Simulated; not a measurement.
**GaGeTe (layers cut from the bulk crystal): the gap up the ladder of methods**

Wanted: a ladder of band gaps for GaGeTe (layers cut from the bulk crystal), from density functionals to G0W0.

Main program and level: unnamed code; density functionals, hybrids and G0W0, plane waves, PAW.

## 1. Set-up

The cell holds 6 atoms: 2 Te, 2 Ga and 2 Ge. Its edges and angles: a = 4.072 Å, b = 4.072 Å, c = 39.700 Å, α = 90.0°, β = 90.0°, γ = 120.0°. It derives from GaGeTe. Vacuum lies along c.

The structure was relaxed with PBE-D3(BJ). The runs that relaxed it are not among those shown. Spin-orbit coupling is left out unless a step names it. The Coulomb interaction is cut off across the vacuum.

The logs state that the PAW files were generated under PBE.

## 2. PBE on the 6×6×1 mesh

Levels along a band path and on the mesh show where this functional puts the band edges.

This step: DFT, PBE, plane waves, PAW; PAW set soft_1.

input.yaml reads:

```yaml
crystal:
  lattice:
    - [4.0721207881, 0.0, 0.0]
    - [-2.0360603941, 3.5265600498, 0.0]
    - [0.0, 0.0, 39.7]
  atoms:
    - { symbol: Te, position: [0.8863649167, 0.7727298333, 0.396238935] }
    - { symbol: Ga, position: [0.21969825, 0.4393965, 0.4283536047] }
    - { symbol: Ge, position: [0.21969825, 0.4393965, 0.4898808998] }
    - { symbol: Ge, position: [0.5530315833, 0.1060631667, 0.5101191002] }
    - { symbol: Ga, position: [0.5530315833, 0.1060631667, 0.5716463953] }
    - { symbol: Te, position: [0.8863649167, 0.7727298333, 0.603761065] }
  periodic: [true, true, false]
kpoints:
  mp_grid: { grid: [6, 6, 1] }
  band_path:
    path:
      - [0, 0, 0]
      - [0.5, 0, 0]
      - [0.3333333333333, 0.3333333333333, 0]
      - [0, 0, 0]
    npoints: 10
hamiltonian:
  xc: pbe
  pseudopotentials: { kind: paw, paw: { folder: soft_1 } }
scf:
  occupations: { method: fermi_dirac, width: 0.02 }
  n_extra_bands: 6
output:
  eigenvalues: true
  write_density: true
  write_potential: true
  elf: true
  volumetric_format: npy
```

On the command line:

```
$ dft run input.yaml --threads 4 --pin off --max-ram 17510MiB --backend cpu --events-out ev --progress --plain --runs-dir out
```

Numbers of over 12 decimals in the logs are rounded to 6 here.

What it wrote:

```text
scf.n_extra_bands = 6 over 43 filled bands (N_el = 86.0): the run solves 49 bands
Engine: dft, aarch64-unknown-linux-gnu
Pseudopotentials: kind: paw
Pseudopotential: Te, paw, valence charge 16, recommended cutoff 420 eV (normal), soft_1/Te.paw
Pseudopotential: Ga, paw, valence charge 13, recommended cutoff 420 eV (normal), soft_1/Ga.paw
Pseudopotential: Ge, paw, valence charge 14, recommended cutoff 420 eV (normal), soft_1/Ge.paw
Functional definition: PBE
  parameter kappa = 0.804
  parameter beta = 0.066725
  exchange = pbe_x(kappa = kappa, mu = beta*pi^2/3)
  correlation = pbe_c(beta = beta)
Crystal: 6 atoms, lattice volume = 570.115 Å³
Basis set: ecut = 420 eV, 11125 PW (Γ)
Bands: 49, of which v1, the nominal top of the filled ones, is band 43 counted from 1 (42 counted from 0)
Symmetry: 12 space group operations
Space group: P-3m1 (ITA 164), of the structure as read, at distance tolerance 8.3e-5 Å
k-points: 7 of 36
Non-local potential: Te, projectors of the file, l = 0: 2, l = 1: 2, l = 2: 2, l = 3: 1
Non-local potential: Ga, projectors of the file, l = 0: 2, l = 1: 2, l = 2: 3, l = 3: 1
Non-local potential: Ge, projectors of the file, l = 0: 2, l = 1: 2, l = 2: 3, l = 3: 1
PAW form: soft (Blöchl's): semilocal exchange-correlation on the pseudo side does not see the compensation charge
PAW one-centre angular grid: Te, 590 points (default); XC on 64 Gauss nodes
PAW one-centre angular grid: Ga, 590 points (default); XC on 64 Gauss nodes
PAW one-centre angular grid: Ge, 590 points (default); XC on 64 Gauss nodes
Initial density: superposition of atomic densities (neutral atoms: chi_scale 0, normalization atom)
Initial wavefunctions: pseudopotential atomic-orbital guess
Functional: x = pbe(κ = 0.804, μ = 0.219515), c = pbe(β = 0.066725)
iter 1 solved again at ethr=2.01e-3 eV; its pass at ethr=3.10e-3 eV (dr2=1.73e0 eV) is discarded
SCF iter   1: F=—  HF=-30117.757928 eV  |F-HF|=—  |Δ(HF+E_count)|=         —  Δρ=1.60e-2  dr2=1.73e0  ethr=2.01e-3  ⟨swp⟩=1.0  Hψ=2144  notcnv=0
preconditioner: auto → Resta (q_TF=auto, 1.991 Å⁻¹)  ε∞=1.8  [insulator: Δε(μ)=0.521 eV  Ē_g=11.828 eV  σ=0.020 eV  W_gap=1.00  n_scr=90 (ndim 8)  ℏωp=10.5 eV  f_vac=0.693  D(μ)=0.00/eV (n_scr^D=0)  ε∞_Penn≈1.8  vacuum switching on, ρ_ref=1.0e-2 e/Å³]
SCF iter   2: F=—  HF=-30117.616864 eV  |F-HF|=—  |Δ(HF+E_count)|=   1.41e-1  Δρ=9.12e-3  dr2=7.36e-1  ethr=2.01e-3  ⟨swp⟩=4.4  Hψ=815  notcnv=0  defer=5
SCF iter   3: F=—  HF=-30117.627903 eV  |F-HF|=—  |Δ(HF+E_count)|=   1.10e-2  Δρ=5.19e-3  dr2=6.74e-1  ethr=8.56e-4  ⟨swp⟩=4.0  Hψ=600  notcnv=0  defer=11
SCF iter   4: F=—  HF=-30117.551734 eV  |F-HF|=—  |Δ(HF+E_count)|=   7.62e-2  Δρ=1.01e-3  dr2=1.10e-2  ethr=7.84e-4  ⟨swp⟩=3.3  Hψ=493  notcnv=0  defer=10
SCF iter   5: F=—  HF=-30117.551076 eV  |F-HF|=—  |Δ(HF+E_count)|=   6.58e-4  Δρ=4.77e-4  dr2=9.74e-4  ethr=1.28e-5  ⟨swp⟩=3.7  Hψ=816  notcnv=0  defer=11
SCF iter   6: F=—  HF=-30117.551760 eV  |F-HF|=—  |Δ(HF+E_count)|=   6.84e-4  Δρ=1.21e-4  dr2=9.36e-5  ethr=1.13e-6  ⟨swp⟩=3.3  Hψ=712  notcnv=0  defer=11
SCF iter   7: F=—  HF=-30117.551834 eV  |F-HF|=—  |Δ(HF+E_count)|=   7.43e-5  Δρ=4.64e-5  dr2=1.18e-5  ethr=1.09e-7  ⟨swp⟩=2.7  Hψ=650  notcnv=0  defer=11
SCF iter   8: F=—  HF=-30117.551852 eV  |F-HF|=—  |Δ(HF+E_count)|=   1.78e-5  Δρ=1.48e-5  dr2=1.31e-6  ethr=1.37e-8  ⟨swp⟩=2.9  Hψ=620  notcnv=0  defer=11
SCF iter   9: F=—  HF=-30117.551854 eV  |F-HF|=—  |Δ(HF+E_count)|=   2.12e-6  Δρ=4.16e-6  dr2=1.08e-7  ethr=1.52e-9  ⟨swp⟩=2.7  Hψ=629  notcnv=0  defer=11
SCF iter  10: F=-30117.551854 eV  HF=-30117.551854 eV  |F-HF|=2.51e-10  |Δ(HF+E_count)|=   2.22e-8  Δρ=1.50e-6  dr2=8.44e-9  ethr=1.16e-10  ⟨swp⟩=14.3  Hψ=1321  notcnv=0
SCF 1 converged in 10 iterations: F = -30117.551854 eV  dr2 = 8.44e-9
[...]
NSCF: frozen V_eff on 31 k-points
WARN: The output density's exchange-correlation potential varies sharply where the density is thin. Do not read a vacuum level from v_tot or v_xc, or from such a field of the output density. On a cell that repeats whose density bears no net charge and no dipole along the vacuum's axis use v_es (v_loc + v_h of the components); under efield.dipole_correction with no amplitude use v_es + v_field, which holds any externa [...]
SCF converged after 10 iterations
Free energy (F): -30117.551854 eV
Harris-Foulkes:  -30117.551854 eV  (|F-HF|=2.51e-10)
Internal energy: -30117.551854 eV  (E = F + TS)
E sigma→0 (E₀):  -30117.551854 eV
Fermi energy:    -4.565513 eV
--- Per-component energies (eV) ---
  E_band       = -2054.704977
  E_kinetic    = 751.903707
  E_local      = -312379.974245  (includes V_loc(G=0)·N_el)
  E_nonlocal   = 379.887074
  E_hartree    = 155911.899260
  E_xc         = -513.269095
  E_vxc        = -443.684937  (∫ρ·V_xc dr)
  E_paw        = -17350.841253  (= ΣΔE_a)
  E_vpaw       = -2186.642260  (= ΣTr[D̂ρ^β])
  E_aug_tail   = -0.000189  (compensation charges beyond the density's cutoff)
  E_ewald      = 143082.842888
  E_smearing   = -0.000000  (= −TS)
  E_closure    = -0.000000  (closes the sum)
  Σ components = -30117.551854   (vs F -30117.551854, Δ=0.00e0)
--- Band table (eV; the first three rows and the last of 7) ---
  k-point 0: bands = [... 39 lower, -5.5442, -5.0672, -5.0672, -5.0619, -4.0901, -3.4630, -2.8406, -1.7535, ... 2 higher]
  k-point 1: bands = [... 39 lower, -6.1401, -5.9665, -5.4680, -5.1204, -3.0249, -2.6040, -2.2521, -1.6847, ... 2 higher]
  k-point 2: bands = [... 39 lower, -6.7222, -6.5999, -6.0894, -5.7698, -3.5756, -3.0832, -2.6437, -2.2405, ... 2 higher]
  k-point 6: bands = [... 39 lower, -6.9808, -6.9808, -6.8847, -6.5761, -2.8604, -2.8604, -1.6132, -1.2478, ... 2 higher]
```

The job ended after 10 s (4 threads of Arm Neoverse V1, shared host; peak memory 1.2 GiB; 40 s of CPU time).

Numbers from this step:

```yaml
filled_bands: 43
gap: 0.9083 eV
valence_top_at: k = (0.100, 0.000, 0.000)
conduction_bottom_at: Γ
least_direct_gap: 0.9718 eV
cell_height: 39.7 Å
thickness_between_outer_atoms: 8.239 Å
ionisation_potential_top_face: 4.998 eV
electron_affinity_top_face: 4.090 eV
```

Over mesh and path the gap is 0.908 eV, from k = (0.100, 0.000, 0.000) to k = Γ. The least direct gap found is 0.972 eV, at k = Γ. On the 6×6×1 mesh alone the same run gives 0.972 eV, so that mesh misses an edge of PBE: 0.972 − 0.908 = +0.064 eV. The program's warnings for this run: xc potential rough in thin density.

## 3. PBE+SOC on the 6×6×1 mesh

This run has two-component orbitals with spin-orbit coupling.

This step: DFT, PBE with spin-orbit coupling, plane waves, PAW; PAW set soft_1.

input.yaml: that of step 2 with these lines changed.

```diff
@@ -24,6 +24,9 @@
   xc: pbe
-  pseudopotentials: { kind: paw, paw: { folder: soft_1 } }
+  pseudopotentials: { kind: paw_fr, paw: { folder: soft_1 } }
 scf:
   occupations: { method: fermi_dirac, width: 0.02 }
-  n_extra_bands: 6
+  n_extra_bands: 12
+magnetization:
+  noncollinear: true
+  spin_orbit: true
 output:
```

What it wrote:

```text
[...]
non-collinear run that drives no moment, with spin-orbit: no starting moment large enough to seed its density (crystal.atoms[].spin), no starting occupations that ask for one, no magnetisation constraint and no magnetic field, so the semilocal B_xc is pinned to zero
Crystal: 6 atoms, lattice volume = 570.115 Å³
Basis set: ecut = 420 eV, 11125 PW (Γ)
Bands: 98, of which v1, the nominal top of the filled ones, is band 86 counted from 1 (85 counted from 0)
Symmetry: 12 space group operations + 12 with time reversal
[...]
k-points: 7 of 36
Projection manifold: j_resolved (fully-relativistic pseudo-atomic orbitals)
[...]
SCF iter   1: F=—  HF=-30123.533300 eV  |F-HF|=—  |Δ(HF+E_count)|=         —  Δρ=1.59e-2  dr2=1.73e0  dr2_m=0.00e0 (ungated)  ethr=1.99e-3  |M|=0.00e0 ∫|m|=0.00e0 μB  |m|>n=0.0e0 m-floor=0.0e0 τ_xc=0.0e0  β_m=0.30  ⟨swp⟩=1.3  Hψ=2432  notcnv=0
[...]
site 2: m = (+0.0000, +0.0000, +0.0000) μB, |m| = 0.0000 μB  (R = 1.01 Å)
  site 3: m = (+0.0000, +0.0000, +0.0000) μB, |m| = 0.0000 μB  (R = 1.01 Å)
  site 4: m = (+0.0000, +0.0000, +0.0000) μB, |m| = 0.0000 μB  (R = 1.01 Å)
  site 5: m = (+0.0000, +0.0000, +0.0000) μB, |m| = 0.0000 μB  (R = 1.10 Å)
Free energy (F): -30123.329953 eV
[...]
Internal energy: -30123.329953 eV  (E = F + TS)
E sigma→0 (E₀):  -30123.329953 eV
Fermi energy:    -4.482647 eV
[...]
--- Band table (eV; the first three rows and the last of 7) ---
  k-point 0: bands = [... 82 lower, -4.9033, -4.9033, -4.9003, -4.9003, -4.0774, -4.0774, -3.4450, -3.4450, ... 8 higher]
  k-point 1: bands = [... 82 lower, -5.4802, -5.4802, -5.0623, -5.0623, -3.0194, -3.0194, -2.6027, -2.6027, ... 8 higher]
  k-point 2: bands = [... 82 lower, -6.1145, -6.1145, -5.7009, -5.7009, -3.5721, -3.5721, -3.0737, -3.0737, ... 8 higher]
  k-point 6: bands = [... 82 lower, -6.8583, -6.8583, -6.5418, -6.5418, -2.9250, -2.9250, -2.7927, -2.7927, ... 8 higher]
  ° read free of the cell's end (the report's vacuum.weakly_bound_levels)
[key lines of the parts left out:]
SCF converged after 9 iterations
Magnetization: |M| = 0.0000 μB,  M = (+0.0000, +0.0000, +0.0000) μB
```

Elapsed: 2.8 min, on 4 threads; peak memory 3.9 GiB.

This step gave:

* filled bands: 86
* gap: 0.8095 eV
* valence top at: k = (0.050, 0.000, 0.000)
* conduction bottom at: Γ
* least direct gap: 0.8229 eV
* cell height: 39.7 Å
* thickness between outer atoms: 8.239 Å
* ionisation potential (top face): 4.887 eV
* electron affinity (top face): 4.077 eV

Over mesh and path the gap is 0.810 eV, from k = (0.050, 0.000, 0.000) to k = Γ. The least direct gap found is 0.823 eV, at k = Γ. On the 6×6×1 mesh alone the same run gives 0.823 eV, so that mesh misses an edge of PBE+SOC: 0.823 − 0.810 = +0.013 eV. PBE+SOC against PBE: 0.810 − 0.908 = −0.098 eV. Mesh, set of files and cutoff are the same, but the valence top lies at another k point, so this need not be the shift of one pair of states. The program's warnings for this run: xc potential rough in thin density.

## 4. r2SCAN on the 6×6×1 mesh

r2SCAN is a meta-GGA: it depends on the kinetic-energy density as well as on the density and its gradient.

This step: DFT, r2SCAN, plane waves, PAW; PAW set soft_1.

input.yaml, the sections that differ from step 3:

```yaml
kpoints:
  mp_grid: { grid: [6, 6, 1] }
  band_path:
    path:
      - [0.0, 0.0, 0.0]
      - [0.5, 0.0, 0.0]
      - [0.3333333333, 0.3333333333, 0.0]
      - [0.1, 0.0, 0.0]
    npoints: 1
hamiltonian:
  xc: r2scan
  pseudopotentials: { kind: paw, paw: { folder: soft_1 } }
scf:
  occupations: { method: fixed }
  n_extra_bands: 6
# crystal, output: as in step 3
# magnetization: removed
```

What it wrote:

```text
[...]
Crystal: 6 atoms, lattice volume = 570.115 Å³
Basis set: ecut = 500 eV, 14563 PW (Γ), exchange–correlation on 120×120×1200 points (64 copies of the dense FFT grid, shifted against one another)
Bands: 49, of which v1, the nominal top of the filled ones, is band 43 counted from 1 (42 counted from 0)
Symmetry: 12 space group operations
[...]
k-points: 7 of 36
[...]
k-point 1: bands = [... 39 lower, -6.4316, -6.2563, -5.7234, -5.3433, -2.9292, -2.5433, -2.1510, -1.5139 (-1.5139°), ... 2 higher]
  k-point 2: bands = [... 39 lower, -7.0175, -6.9158, -6.3752, -6.0256, -3.5075, -3.0411, -2.5561, -2.1528, ... 2 higher]
  k-point 6: bands = [... 39 lower, -7.2891, -7.2891, -7.2019, -6.8908, -2.8026, -2.8026, -1.5366, -1.1382, ... 2 higher]
  ° read free of the cell's end (the report's vacuum.weakly_bound_levels)
[key lines of the parts left out:]
SCF converged after 10 iterations
Free energy (F): -30177.882033 eV
Fermi energy:    -5.244908 eV
```

It took 18 s on 4 threads; peak memory 2.2 GiB.

Numbers from this step:

| Quantity | Value |
| --- | --- |
| gap | 1.212 eV |
| valence top at | k = (0.100, 0.000, 0.000) |
| conduction bottom at | Γ |
| least direct gap | 1.247 eV |
| ionisation potential (top face) | 5.209 eV |
| electron affinity (top face) | 3.998 eV |

Over mesh and listed points the gap is 1.212 eV, from k = (0.100, 0.000, 0.000) to k = Γ. The least direct gap found is 1.247 eV, at k = Γ. On the 6×6×1 mesh alone the same run gives 1.247 eV, so that mesh misses an edge of r2SCAN: 1.247 − 1.212 = +0.035 eV. r2SCAN against PBE: 1.212 − 0.908 = +0.304 eV. The runs also differ in plane-wave cutoff (420 eV and 500 eV), so how much of this comes from the functional alone is not known. The program's warnings for this run: xc potential rough in thin density.

## 5. HSE06 on the 3×3×1 mesh

HSE06 mixes in a quarter of exact exchange at short range.

This step: DFT, HSE06, plane waves, PAW; PAW set soft_1.

input.yaml: that of step 4 with these lines changed.

```diff
@@ -14,3 +14,3 @@
 kpoints:
-  mp_grid: { grid: [6, 6, 1] }
+  mp_grid: { grid: [3, 3, 1] }
   band_path:
@@ -23,3 +23,3 @@
 hamiltonian:
-  xc: r2scan
+  xc: hse06
   pseudopotentials: { kind: paw, paw: { folder: soft_1 } }
@@ -28,7 +28,4 @@
   n_extra_bands: 6
+  convergence: { dr2_threshold: 1.0e-10 }
 output:
   eigenvalues: true
-  write_density: true
-  write_potential: true
-  elf: true
-  volumetric_format: npy
```

What it wrote:

```text
[...]
davidson cushion auto → on  (no smearing: the cushion is to keep the highest requested band from converging to the state above it; pin scf.eigensolver.cushion to override)
Crystal: 6 atoms, lattice volume = 570.115 Å³
Basis set: ecut = 420 eV, 11125 PW (Γ)
Bands: 49, of which v1, the nominal top of the filled ones, is band 43 counted from 1 (42 counted from 0)
Symmetry: 12 space group operations
[...]
k-points: 3 of 9
[...]
Internal energy: -30128.558283 eV  (E = F + TS)
E sigma→0 (E₀):  -30128.558283 eV
Fermi energy:    -5.392069 eV
[...]
--- Band table (eV) ---
  k-point 0: bands = [... 39 lower, -6.0451, -5.5110, -5.5110, -5.3921, -3.7205, -3.0739, -2.4569, -1.4284, ... 2 higher]
  k-point 1: bands = [... 39 lower, -7.2623, -7.1833, -6.6111, -6.2081, -3.2918, -2.8244, -2.3582, -1.9579, ... 2 higher]
  k-point 2: bands = [... 39 lower, -7.5423, -7.5423, -7.4804, -7.1427, -2.5944, -2.5944, -1.3648, -0.8771, ... 2 higher]
  the weakly bound empty levels are not read free of the cell's end (exact_exchange)
[key lines of the parts left out:]
Free energy (F): -30128.558283 eV
```

Run time: 2.2 min. Hardware: 4 threads; peak memory 4.9 GiB; 8 min of CPU time.

Numbers from this step:

| Quantity | Value |
| --- | --- |
| gap | 1.641 eV |
| valence top at | k = (0.100, 0.000, 0.000) |
| conduction bottom at | Γ |
| least direct gap | 1.672 eV |
| ionisation potential (top face) | 5.361 eV |
| electron affinity (top face) | 3.720 eV |
| exact-exchange fraction | 0.25 |

Over mesh and listed points the gap is 1.641 eV, from k = (0.100, 0.000, 0.000) to k = Γ. The least direct gap found is 1.672 eV, at k = Γ. On the 3×3×1 mesh alone the same run gives 1.672 eV, so that mesh misses an edge of HSE06: 1.672 − 1.641 = +0.031 eV. HSE06 against PBE: 1.641 − 0.908 = +0.733 eV. The runs also differ in mesh (6×6×1 and 3×3×1), so how much of this comes from the functional alone is not known.

## 6. PBE0 on the 3×3×1 mesh

PBE0 mixes in a quarter of exact exchange at all distances.

This step: DFT, PBE0, plane waves, PAW; PAW set soft_1.

input.yaml: that of step 5 with these lines changed.

```diff
@@ -23,3 +23,3 @@
 hamiltonian:
-  xc: hse06
+  xc: pbe0
   pseudopotentials: { kind: paw, paw: { folder: soft_1 } }
@@ -28,4 +28,7 @@
   n_extra_bands: 6
-  convergence: { dr2_threshold: 1.0e-10 }
 output:
   eigenvalues: true
+  write_density: true
+  write_potential: true
+  elf: true
+  volumetric_format: npy
```

What it wrote:

```text
[...]
Crystal: 6 atoms, lattice volume = 570.115 Å³
Basis set: ecut = 420 eV, 11125 PW (Γ)
Bands: 49, of which v1, the nominal top of the filled ones, is band 43 counted from 1 (42 counted from 0)
Symmetry: 12 space group operations
[...]
k-points: 3 of 9
[...]
SCF iter   8: F=-30116.760396 eV  HF=-30116.760401 eV  |F-HF|=5.01e-6  |Δ(HF+E_count)|=   3.55e-5  Δρ=3.24e-5  dr2=7.42e-6  ethr=2.49e-7  ⟨swp⟩=4.3  Hψ=450  notcnv=0
[...]
Internal energy: -30126.932383 eV  (E = F + TS)
E sigma→0 (E₀):  -30126.932383 eV
Fermi energy:    -5.703659 eV
[...]
--- Band table (eV) ---
  k-point 0: bands = [... 39 lower, -6.4040, -5.8586, -5.8586, -5.7037, -3.3823, -2.7399, -2.1054, -1.0716, ... 2 higher]
  k-point 1: bands = [... 39 lower, -7.6287, -7.5543, -6.9684, -6.5441, -2.9647, -2.4827, -2.0095, -1.6086, ... 2 higher]
  k-point 2: bands = [... 39 lower, -7.9029, -7.9029, -7.8565, -7.5040, -2.2585, -2.2585, -1.0188, -0.5151, ... 2 higher]
  the weakly bound empty levels are not read free of the cell's end (exact_exchange)
[key lines of the parts left out:]
Free energy (F): -30126.932383 eV
```

The job ended after 2.2 min (4 threads; peak memory 4.9 GiB).

Numbers from this step:

* gap: 2.278 eV
* valence top at: k = (0.100, 0.000, 0.000)
* conduction bottom at: Γ
* least direct gap: 2.321 eV
* ionisation potential (top face): 5.660 eV
* electron affinity (top face): 3.382 eV
* exact-exchange fraction: 0.25

Over mesh and listed points the gap is 2.278 eV, from k = (0.100, 0.000, 0.000) to k = Γ. The least direct gap found is 2.321 eV, at k = Γ. On the 3×3×1 mesh alone the same run gives 2.321 eV, so that mesh misses an edge of PBE0: 2.321 − 2.278 = +0.043 eV. PBE0 against HSE06: 2.278 − 1.641 = +0.637 eV, with the same mesh, files and cutoff, and both edges at the same k points. The program's warnings for this run: xc potential rough in thin density.

(Continued in part 2 of 2.)

[Paths, hosts, dates, memory and timing lines, banners, echoed tables and standing remarks are left out of the program output.]

[Logs are printed without paths, hosts, clocks, repeated set-up lines and the standing remarks that a program may print on its own settings, such as how far it seeks lower states.]

[Runs of the session that timed out or met a known fault of the program may be left out.]

[Cells called generated may have been cut or substituted from an entry of the Crystallography Open Database or the Materials Project.]

[Hosts, paths, dates, database ids (printed as entryN), source tags and the programs' standing remarks are cut or masked in the printed files.]
